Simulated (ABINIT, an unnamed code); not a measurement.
An input for ABINIT 10.8.3.22 (patched build) (K2S (Fm-3m)):

```
acell 3*1.0 Angstrom
rprim 
  -0.000000000000 3.695500000000 3.695500000000
  3.695500000000 -0.000000000000 3.695500000000
  3.695500000000 3.695500000000 -0.000000000000
ntypat 2
znucl 19 16
natom 3
typat 1 1 2
xred 
  0.250000000000 0.250000000000 0.250000000000
  0.750000000000 0.750000000000 0.750000000000
  0.000000000000 0.000000000000 0.000000000000
pp_dirpath "pseudos"
pseudos "K.upf, S.upf"
ecut 33
ngkpt 2 2 2
nshiftk 1
shiftk 0 0 0
kptopt 1
chksymbreak 0
iscf -2
irdden 1
istwfk *1
nband 67
nbdbuf 6
tolwfr 1e-09
nstep 60
prtvol 0
indata_prefix "in"
outdata_prefix "out"
tmpdata_prefix "tmp"
```

```sh
abinit run.abi > log
```

How long will it take on 1 MPI rank of Arm Neoverse V1, shared host, and how much memory?

It took 32 s; on shared hardware allow 16 s to 63 s. Peak host memory was 0.09 GiB.

[Paths, hosts, dates, memory and timing lines, banners, echoed tables and standing remarks are left out of the program output.]

[Logs are printed without paths, hosts, clocks, repeated set-up lines and the standing remarks that a program may print on its own settings, such as how far it seeks lower states.]

[Runs of the session that timed out or met a known fault of the program may be left out.]

[Hosts, paths, dates, database ids (printed as entryN), source tags and the programs' standing remarks are cut or masked in the printed files.]

[G0W0 gaps are taken among the corrected bands and points alone; a level outside them can change the order at an edge.]

[Where the unnamed code stands beside ABINIT at settings called matched, ABINIT's density can come from a denser mesh and the files from another edition; pairs whose starting gaps differed by over 0.03 eV were left out, so agreement reads better than it is.]
